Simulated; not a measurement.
# Quasi-harmonic thermodynamics of CaS (Oldhamite, Fm-3m), part 3 of 4

Aim: the lattice, expansion, heat capacity and bulk modulus of CaS (Oldhamite) as it warms.

Measurements to reproduce:
- heat capacity C_P per formula unit 47.4 J/mol/K near room temperature (given in “High-Throughput Prediction of Finite-Temperature Properties using the Quasi-Harmonic Approximation”, 2016, arXiv:1603.06924)

DFT LDA, scalar-relativistic, plane waves, PAW (the session's first sound run).

So far, isothermal bulk modulus at 298 K (GPa): step 5 (the quasi-harmonic study, functional LDA, q-mesh 2×2×2) 63.6. Also principal linear expansion coefficients at 298 K (× 1e-6/K): step 5 13.3.

The database entry behind the starting cell differs from later determinations by our own check (0.1 to 0.3 % short, probably kX units), so it need not match the best structure at ambient conditions.

## Step 6: The quasi-harmonic study, q-mesh 4×4×4

The study relaxes the crystal at several strains, solves the phonons on some of them and minimises the free energy at each temperature (static energy, vibrations, the electrons in a metal, and PV under a set pressure); the q-mesh sets how far the force constants reach.

input.yaml

```yaml
crystal:
  lattice:
    - [0.0, 2.7818840128, 2.7818840128]
    - [2.7818840128, 0.0, 2.7818840128]
    - [2.7818840128, 2.7818840128, 0.0]
  atoms:
    - { symbol: Ca, position: [0.0, 0.0, 0.0] }
    - { symbol: S, position: [0.5, 0.5, 0.5] }
kpoints:
  mp_grid: { grid: [8, 8, 8] }
hamiltonian:
  xc: lda
scf:
  occupations: { method: fixed }
output:
  eigenvalues: true
phonons:
  method: dfpt
  qmesh: [4, 4, 4]
  temperatures: { t_max: 800.0, t_step: 50 }
  thermal_expansion: {}
```

Started as:

```
dft run input.yaml --threads 4 --pin off --max-ram 8192MiB --backend cpu --events-out ev --progress --plain --runs-dir out
```

Numbers of over 12 decimals in the logs are rounded to 6 here.

Log:

```text
[...]
Crystal: 2 atoms, lattice volume = 43.057 Å³
Basis set: ecut = 487.2 eV, 1067 PW (Γ), exchange–correlation on 60×60×60 points (8 copies of the dense FFT grid, shifted against one another)
Bands: 12, of which v1, the nominal top of the filled ones, is band 8 counted from 1 (7 counted from 0)
Symmetry: 48 space group operations
[...]
k-points: 29 of 512
[...]
SCF iter   1: F=—  HF=-2646.705306 eV  |F-HF|=—  |Δ(HF+E_count)|=         —  Δρ=5.90e-3  dr2=1.41e-2  ethr=1.77e-3  ⟨swp⟩=4.2  Hψ=1976  notcnv=0  defer=17
[...]
SCF iter   8: F=-2646.700707 eV  HF=-2646.700707 eV  |F-HF|=9.09e-13  |Δ(HF+E_count)|=  2.73e-12  Δρ=8.38e-8  dr2=1.98e-12  ethr=1.00e-12  ⟨swp⟩=6.4  Hψ=1930  notcnv=0
SCF 1 converged in 8 iterations: F = -2646.700707 eV  dr2 = 1.98e-12
[...]
relax step   1: F+E_penalty+E_count = -2646.70070721 eV  Δ(F+E_penalty+E_count) = +0.000e0 eV  max|allowed force component| = 4.240e-30 eV/Å  Δτ_max = 0.0000 Å  (8 SCF iters, accepted)
SCF converged after 8 iterations
Free energy (F): -2646.700707 eV
[...]
Internal energy: -2646.700707 eV  (E = F + TS)
E sigma→0 (E₀):  -2646.700707 eV
Fermi energy:    6.494350 eV
[...]
--- Stress (GPa, compression-positive) ---
        0.008660      -0.000000       0.000000
       -0.000000       0.008660       0.000000
       -0.000000       0.000000       0.008660
  P = ⅓ Tr σ = 0.0087 GPa (0.087 kbar)
--- Band table (eV; the first three rows and the last of 29) ---
  k-point 0: bands = [... 4 lower, -5.0496, 6.4943, 6.4943, 6.4943, 10.4319, 10.4319, 10.4319, 10.8220]
  k-point 1: bands = [... 4 lower, -4.9182, 5.7594, 6.2236, 6.2236, 10.4743, 10.6855, 10.6855, 11.5989]
  k-point 2: bands = [... 4 lower, -4.5838, 4.4761, 5.7074, 5.7074, 10.6234, 11.3253, 11.3253, 12.7441]
  k-point 28: bands = [... 4 lower, -4.1785, 4.5383, 4.5383, 4.7537, 11.2028, 11.2028, 12.5164, 13.0700]
── thermal expansion: 3 new cells, 3 in all ──
thermal expansion: relaxation of cell 2
thermal expansion: relaxation of cell 3
── thermal expansion: 2 new cells, 5 in all ──
thermal expansion: relaxation of cell 4
thermal expansion: lower-state search of cell 4
thermal expansion: phonons of cell 4
thermal expansion: relaxation of cell 5
thermal expansion: phonons of cell 5
── thermal expansion: 5 new cells, 10 in all ──
thermal expansion: relaxation of cell 6
thermal expansion: relaxation of cell 7
thermal expansion: relaxation of cell 8
thermal expansion: relaxation of cell 9
thermal expansion: relaxation of cell 10
thermal expansion: phonons of cell 6
thermal expansion: phonons of cell 7
--- Relaxed structure (1 steps of the walk, 1 accepted, 0 SCFs on fresh bases) ---
  F+E_penalty+E_count = -2646.70070721 eV   max|allowed force component| = 4.240e-30 eV/Å
  atoms:
    - { symbol: Ca, position: [0.0, 0.0, 0.0] }
    - { symbol: S, position: [0.5, 0.5, 0.5] }
--- Thermal expansion: 10 cells in 3 rounds, 0 GPa ---
  no lower state was reached at cell 4
  without vibrations: a 3.93435, b 3.93435, c 3.93435 Å, V 43.0629 Å³, B 67.61 GPa
  at 0 K: a 3.94288, b 3.94288, c 3.94288 Å, V 43.3437 Å³, B 66.39 GPa
  zero-point expansion: a +0.217, b +0.217, c +0.217, V +0.652 %
[...]
0.00    3.94288    3.94288    3.94288    43.3437 |    0.00    0.00    0.00    0.00 |   24.29 |     0.000     0.000 |    66.39    66.39
   100.00    3.94377    3.94377    3.94377    43.3731 |    6.66    6.66    6.66   19.98 |   33.16 |    25.732    25.663 |    66.01    66.19
   200.00    3.94758    3.94758    3.94758    43.4988 |   11.62   11.62   11.62   34.86 |   37.61 |    41.828    41.415 |    64.85    65.50
   298.15    3.95245    3.95245    3.95245    43.6599 |   13.28   13.28   13.28   39.84 |       - |    46.615    45.824 |    63.57    64.67
   350.00    3.95522    3.95522    3.95522    43.7520 |   13.79   13.79   13.79   41.37 |   40.68 |    47.898    46.906 |    62.88    64.21
   450.00    3.96083    3.96083    3.96083    43.9385 |   14.52   14.52   14.52   43.56 |   42.02 |    49.463    48.073 |    61.50    63.28
   550.00    3.96671    3.96671    3.96671    44.1343 |   15.11   15.11   15.11   45.33 |   43.14 |    50.482    48.678 |    60.09    62.32
   650.00    3.97282    3.97282    3.97282    44.3384 |   15.65   15.65   15.65   46.95 |   44.17 |    51.272    49.028 |    58.65    61.33
   750.00    3.97914    3.97914    3.97914    44.5506 |   16.18   16.18   16.18   48.55 |   45.15 |    51.961    49.249 |    57.17    60.32
   800.00    3.98239    3.98239    3.98239    44.6598 |   16.46   16.46   16.46   49.37 |   45.64 |    52.289    49.330 |    56.42    59.80
[...]
vibrations' free energy: its fit passes through its cells
  the electrons' free energy at temperature is not in it: every band gap is over 0.83 eV
  free energies summed between the sampled wave vectors
[...]
band gaps on the cells' k-points are 1.887 to 2.157 eV
```

It took 9.7 min on 4 threads of Arm Neoverse N1, shared host; peak memory 1 GiB.

Numbers from this step:

```yaml
volume_expansion_coefficient_at_298_k: 39.84 1e-6/K
c_p_at_298_k: 23.31 J/mol-atom/K
entropy_at_298_k: 27.60 J/mol-atom/K
isothermal_bulk_modulus_at_298_k: 63.57 GPa
grueneisen_parameter_at_298_k: 1.453
principal_linear_expansion_coefficients_at_298_k: 13.28, 13.28, 13.28 1e-6/K
```

Strained cells of the study; zero-point energy where phonons were solved; the pressures are stresses at a fixed cutoff and can carry an offset from the finite basis. Expansion cells, by row:

| cell | \|a\| (Å) | \|b\| (Å) | \|c\| (Å) | V (Å³/atom) | E - E_lowest (meV/atom) | pressure, compression positive (GPa) | gap (eV) | zero-point energy (meV/atom) |
| --- | --- | --- | --- | --- | --- | --- | --- | --- |
| 1 | 3.934 | 3.934 | 3.934 | 21.53 | 0 | 0.002 | 1.973 | - |
| 2 | 3.966 | 3.966 | 3.966 | 22.05 | 2.524 | -1.536 | 2.038 | - |
| 3 | 3.903 | 3.903 | 3.903 | 21.02 | 2.669 | 1.701 | 1.904 | - |
| 4 | 3.935 | 3.935 | 3.935 | 21.54 | 0 | -0.021 | 1.974 | 38.66 |
| 5 | 3.954 | 3.954 | 3.954 | 21.86 | 1.034 | -1 | 2.015 | 37.79 |
| 6 | 3.977 | 3.977 | 3.977 | 22.24 | 4.671 | -2.057 | 2.06 | 36.78 |
| 7 | 3.999 | 3.999 | 3.999 | 22.6 | 10.35 | -2.974 | 2.101 | 35.84 |
| 8 | 3.896 | 3.896 | 3.896 | 20.9 | 4.099 | 2.13 | 1.887 | - |
| 9 | 3.915 | 3.915 | 3.915 | 21.22 | 1 | 1.022 | 1.932 | - |
| 10 | 4.031 | 4.031 | 4.031 | 23.15 | 22.64 | -4.219 | 2.157 | - |

Quasi-harmonic; a, b, c are the run's own cell vectors. Expansion, by row:

| T (K) | a (Å) | b (Å) | c (Å) | alpha (deg) | beta (deg) | gamma (deg) | cell volume (Å³/cell) | alpha_a (1e-6/K) | alpha_b (1e-6/K) | alpha_c (1e-6/K) | alpha_V (1e-6/K) | C_P (J/mol-atom/K) | C_V (J/mol-atom/K) | S (J/mol-atom/K) | B_T (GPa) | B_S (GPa) | Grueneisen | extrapolation | fit error (1e-6/K) |
| --- | --- | --- | --- | --- | --- | --- | --- | --- | --- | --- | --- | --- | --- | --- | --- | --- | --- | --- | --- |
| 0 | 3.943 | 3.943 | 3.943 | 60 | 60 | 60 | 43.34 | 0 | 0 | 0 | 0 | 0 | 0 | 0 | 66.39 | 66.39 | - | 0 | 0 |
| 50 | 3.943 | 3.943 | 3.943 | 60 | 60 | 60 | 43.35 | 1.55 | 1.55 | 1.55 | 4.65 | 3.686 | 3.686 | 1.227 | 66.35 | 66.37 | 1.093 | 0 | 0 |
| 100 | 3.944 | 3.944 | 3.944 | 60 | 60 | 60 | 43.37 | 6.66 | 6.66 | 6.66 | 19.98 | 12.87 | 12.83 | 6.731 | 66.01 | 66.19 | 1.342 | 0 | 0 |
| 150 | 3.945 | 3.945 | 3.945 | 60 | 60 | 60 | 43.43 | 9.9 | 9.9 | 9.9 | 29.69 | 18.2 | 18.09 | 13.08 | 65.47 | 65.88 | 1.405 | 0 | 0 |
| 200 | 3.948 | 3.948 | 3.948 | 60 | 60 | 60 | 43.5 | 11.62 | 11.62 | 11.62 | 34.86 | 20.91 | 20.71 | 18.73 | 64.85 | 65.5 | 1.43 | 0 | 0.01 |
| 250 | 3.95 | 3.95 | 3.95 | 60 | 60 | 60 | 43.58 | 12.63 | 12.63 | 12.63 | 37.89 | 22.42 | 22.11 | 23.57 | 64.21 | 65.09 | 1.444 | 0 | 0.01 |
| 298.1 | 3.952 | 3.952 | 3.952 | 60 | 60 | 60 | 43.66 | 13.28 | 13.28 | 13.28 | 39.84 | 23.31 | 22.91 | 27.6 | 63.57 | 64.67 | 1.453 | 0 | 0.01 |
| 300 | 3.953 | 3.953 | 3.953 | 60 | 60 | 60 | 43.66 | 13.3 | 13.3 | 13.3 | 39.9 | 23.34 | 22.94 | 27.75 | 63.55 | 64.66 | 1.453 | 0 | 0.01 |
| 350 | 3.955 | 3.955 | 3.955 | 60 | 60 | 60 | 43.75 | 13.79 | 13.79 | 13.79 | 41.37 | 23.95 | 23.45 | 31.39 | 62.88 | 64.21 | 1.461 | 0 | 0.01 |
| 400 | 3.958 | 3.958 | 3.958 | 60 | 60 | 60 | 43.84 | 14.18 | 14.18 | 14.18 | 42.55 | 24.39 | 23.8 | 34.62 | 62.19 | 63.75 | 1.468 | 0 | 0.01 |
| 450 | 3.961 | 3.961 | 3.961 | 60 | 60 | 60 | 43.94 | 14.52 | 14.52 | 14.52 | 43.56 | 24.73 | 24.04 | 37.52 | 61.5 | 63.28 | 1.475 | 0 | 0.01 |
| 500 | 3.964 | 3.964 | 3.964 | 60 | 60 | 60 | 44.04 | 14.82 | 14.82 | 14.82 | 44.47 | 25.01 | 24.21 | 40.14 | 60.8 | 62.8 | 1.481 | 0 | 0.01 |
| 550 | 3.967 | 3.967 | 3.967 | 60 | 60 | 60 | 44.13 | 15.11 | 15.11 | 15.11 | 45.33 | 25.24 | 24.34 | 42.53 | 60.09 | 62.32 | 1.487 | 0 | 0.01 |
| 600 | 3.97 | 3.97 | 3.97 | 60 | 60 | 60 | 44.24 | 15.38 | 15.38 | 15.38 | 46.14 | 25.45 | 24.44 | 44.74 | 59.37 | 61.83 | 1.493 | 0 | 0.01 |
| 650 | 3.973 | 3.973 | 3.973 | 60 | 60 | 60 | 44.34 | 15.65 | 15.65 | 15.65 | 46.95 | 25.64 | 24.51 | 46.78 | 58.65 | 61.33 | 1.499 | 0 | 0.01 |
| 700 | 3.976 | 3.976 | 3.976 | 60 | 60 | 60 | 44.44 | 15.92 | 15.92 | 15.92 | 47.75 | 25.81 | 24.57 | 48.69 | 57.91 | 60.83 | 1.506 | 0 | 0.01 |
| 750 | 3.979 | 3.979 | 3.979 | 60 | 60 | 60 | 44.55 | 16.18 | 16.18 | 16.18 | 48.55 | 25.98 | 24.62 | 50.47 | 57.17 | 60.32 | 1.512 | 0 | 0.02 |
| 800 | 3.982 | 3.982 | 3.982 | 60 | 60 | 60 | 44.66 | 16.46 | 16.46 | 16.46 | 49.37 | 26.14 | 24.66 | 52.16 | 56.42 | 59.8 | 1.519 | 0 | 0.03 |

Table of expansion coefficient by temperature; values in 1e-6/K:

| temperature (K) | volume | principal 1 |
| --- | --- | --- |
| 0 | 0 | 0 |
| 50 | 4.65 | 1.55 |
| 100 | 20.0 | 6.66 |
| 150 | 29.7 | 9.9 |
| 200 | 34.9 | 11.6 |
| 250 | 37.9 | 12.6 |
| 298 | 39.8 | 13.3 |
| 300 | 39.9 | 13.3 |
| 350 | 41.4 | 13.8 |
| 400 | 42.5 | 14.2 |
| 450 | 43.6 | 14.5 |
| 500 | 44.5 | 14.8 |
| 550 | 45.3 | 15.1 |
| 600 | 46.1 | 15.4 |
| 650 | 47.0 | 15.7 |
| 700 | 47.8 | 15.9 |
| 750 | 48.5 | 16.2 |
| 800 | 49.4 | 16.5 |

Changing the q-mesh (2×2×2 → 4×4×4) takes the volume expansion at 298 K from 39.9 to 39.8 × 10⁻⁶/K and B_T from 63.6 to 63.6 GPa.

## Step 7: A new level, relaxed again

The functional, the potentials or the cutoff change, so the crystal is relaxed again at the new setting.

This step: DFT PBE, scalar-relativistic, plane waves, PAW.

input.yaml, the sections that differ from step 6:

```yaml
hamiltonian:
  xc: pbe
output:
  forces: true
  stress: true
  eigenvalues: true
relax:
  adjacent_minimum: "off"
  f_tol: 0.001
  max_steps: 60
  cell: { stress_tol: 0.01 }
# crystal, kpoints, scf: as in step 6
# phonons: removed
```

Log:

```text
[...]
Crystal: 2 atoms, lattice volume = 43.057 Å³
Basis set: ecut = 420 eV, 869 PW (Γ), exchange–correlation on 54×54×54 points (8 copies of the dense FFT grid, shifted against one another)
Bands: 12, of which v1, the nominal top of the filled ones, is band 8 counted from 1 (7 counted from 0)
Symmetry: 48 space group operations
[...]
k-points: 29 of 512
[...]
SCF iter   1: F=—  HF=-2723.208040 eV  |F-HF|=—  |Δ(HF+E_count)|=         —  Δρ=3.74e-4  dr2=2.24e-5  ethr=1.77e-3  ⟨swp⟩=4.6  Hψ=1983  notcnv=0  defer=20
[...]
SCF iter   6: F=-2723.207730 eV  HF=-2723.207730 eV  |F-HF|=7.15e-9  |Δ(HF+E_count)|=   4.36e-8  Δρ=3.76e-6  dr2=9.41e-9  ethr=5.43e-10  ⟨swp⟩=6.1  Hψ=2173  notcnv=0
SCF 1 converged in 6 iterations: F = -2723.207730 eV  dr2 = 9.41e-9
[...]
relax step   1: F+E_penalty+E_count = -2723.20772990 eV  Δ(F+E_penalty+E_count) = +0.000e0 eV  max|allowed force component| = 5.522e-30 eV/Å  Δτ_max = 0.0000 Å  P = +5.279 GPa  Ω = 43.057 Å³  (6 SCF iters, dr2 threshold 1.00e-7 eV, accepted)
Crystal: 2 atoms, lattice volume = 48.674 Å³
Basis set: ecut = 420 eV, 941 PW (Γ), exchange–correlation on 54×54×54 points (8 copies of the dense FFT grid, shifted against one another)
[...]
SCF iter   6: F=-2723.246388 eV  HF=-2723.246388 eV  |F-HF|=1.05e-8  |Δ(HF+E_count)|=   6.60e-7  Δρ=5.01e-6  dr2=1.27e-8  ethr=1.25e-9  ⟨swp⟩=7.0  Hψ=2085  notcnv=0
SCF 2 converged in 6 iterations: F = -2723.246388 eV  dr2 = 1.27e-8
relax step   2: F+E_penalty+E_count = -2723.24638801 eV  Δ(F+E_penalty+E_count) = -3.866e-2 eV  max|allowed force component| = 3.418e-30 eV/Å  Δτ_max = 0.0000 Å  P = -2.288 GPa  Ω = 48.674 Å³  energy of the carried Pulay correction = -1.810e-4 eV  (6 SCF iters, dr2 threshold 2.00e-7 eV, accepted)
Crystal: 2 atoms, lattice volume = 46.827 Å³
[...]
SCF iter   5: F=-2723.261710 eV  HF=-2723.261710 eV  |F-HF|=4.31e-8  |Δ(HF+E_count)|=   1.17e-6  Δρ=1.40e-5  dr2=4.73e-8  ethr=1.25e-9  ⟨swp⟩=6.6  Hψ=2066  notcnv=0
SCF 3 converged in 5 iterations: F = -2723.261710 eV  dr2 = 4.73e-8
relax step   3: F+E_penalty+E_count = -2723.26171032 eV  Δ(F+E_penalty+E_count) = -1.532e-2 eV  max|allowed force component| = 1.433e-29 eV/Å  Δτ_max = 0.0000 Å  P = -0.294 GPa  Ω = 46.827 Å³  energy of the carried Pulay correction = -1.239e-4 eV  (5 SCF iters, dr2 threshold 2.00e-7 eV, accepted)
[...]
relax step   4: F+E_penalty+E_count = -2723.26194159 eV  Δ(F+E_penalty+E_count) = -2.313e-4 eV  max|allowed force component| = 1.906e-29 eV/Å  Δτ_max = 0.0000 Å  P = +0.021 GPa  Ω = 46.567 Å³  energy of the carried Pulay correction = -1.157e-4 eV  (4 SCF iters, dr2 threshold 2.00e-7 eV, accepted)
[...]
relax step   5: F+E_penalty+E_count = -2723.26194217 eV  Δ(F+E_penalty+E_count) = -5.729e-7 eV  max|allowed force component| = 2.222e-30 eV/Å  Δτ_max = 0.0000 Å  P = +0.001 GPa  Ω = 46.584 Å³  energy of the carried Pulay correction = -1.162e-4 eV  (4 SCF iters, dr2 threshold 1.08e-9 eV, accepted)
[...]
SCF iter   8: F=-2723.262076 eV  HF=-2723.262076 eV  |F-HF|=0.00e0  |Δ(HF+E_count)|=  1.82e-12  Δρ=1.55e-8  dr2=1.54e-13  ethr=1.00e-12  ⟨swp⟩=5.6  Hψ=2156  notcnv=0
SCF 6 converged in 8 iterations: F = -2723.262076 eV  dr2 = 1.54e-13
relax step   6: F+E_penalty+E_count = -2723.26207567 eV  Δ(F+E_penalty+E_count) = -1.335e-4 eV  max|allowed force component| = 4.602e-30 eV/Å  Δτ_max = 0.0000 Å  P = +0.003 GPa  Ω = 46.584 Å³  stress off target by 2.92e-3 GPa  SCF on the basis re-selected at this cell (its energy is not comparable with the rows above)  (8 SCF iters)
[...]
SCF converged after 8 iterations
Free energy (F): -2723.262076 eV
[...]
Internal energy: -2723.262076 eV  (E = F + TS)
E sigma→0 (E₀):  -2723.262076 eV
Fermi energy:    5.878551 eV
[...]
--- Stress (GPa, compression-positive) ---
        0.002922      -0.000000      -0.000000
       -0.000000       0.002922      -0.000000
       -0.000000      -0.000000       0.002922
  P = ⅓ Tr σ = 0.0029 GPa (0.029 kbar)
--- Band table (eV; the first three rows and the last of 29) ---
  k-point 0: bands = [... 4 lower, -5.4125, 5.8786, 5.8786, 5.8786, 9.9780, 10.0434, 10.0434, 10.0434]
  k-point 1: bands = [... 4 lower, -5.3078, 5.2255, 5.6588, 5.6588, 10.0292, 10.2682, 10.2682, 10.7524]
  k-point 2: bands = [... 4 lower, -5.0420, 4.0752, 5.2246, 5.2246, 10.1544, 10.8387, 10.8387, 12.0217]
  k-point 28: bands = [... 4 lower, -4.6881, 4.1159, 4.1159, 4.3512, 10.6927, 10.6927, 11.8427, 12.2608]
--- Relaxed structure (5 steps of the walk, 5 accepted, 1 SCFs on fresh bases) ---
[...]
cell:  # Å, volume = 46.5836 Å³
    - [0, 2.855842, 2.855842]
    - [2.855842, 0, 2.855842]
    - [2.855842, 2.855842, 0]
  atoms:
    - { symbol: Ca, position: [0, 0, 0] }
    - { symbol: S, position: [0.5, 0.5, 0.5] }
```

It took 3.5 s on 4 threads; peak memory 0.3 GiB.

(Part 3 of 4 ends here.)

[Logs are printed without paths, hosts, clocks, repeated set-up lines and the standing remarks that a program may print on its own settings, such as how far it seeks lower states.]

[Hosts, paths, dates, database ids (printed as entryN), source tags and the programs' standing remarks are cut or masked in the printed files.]

[A step with changed settings may run another functional than the one named; its input shows which.]
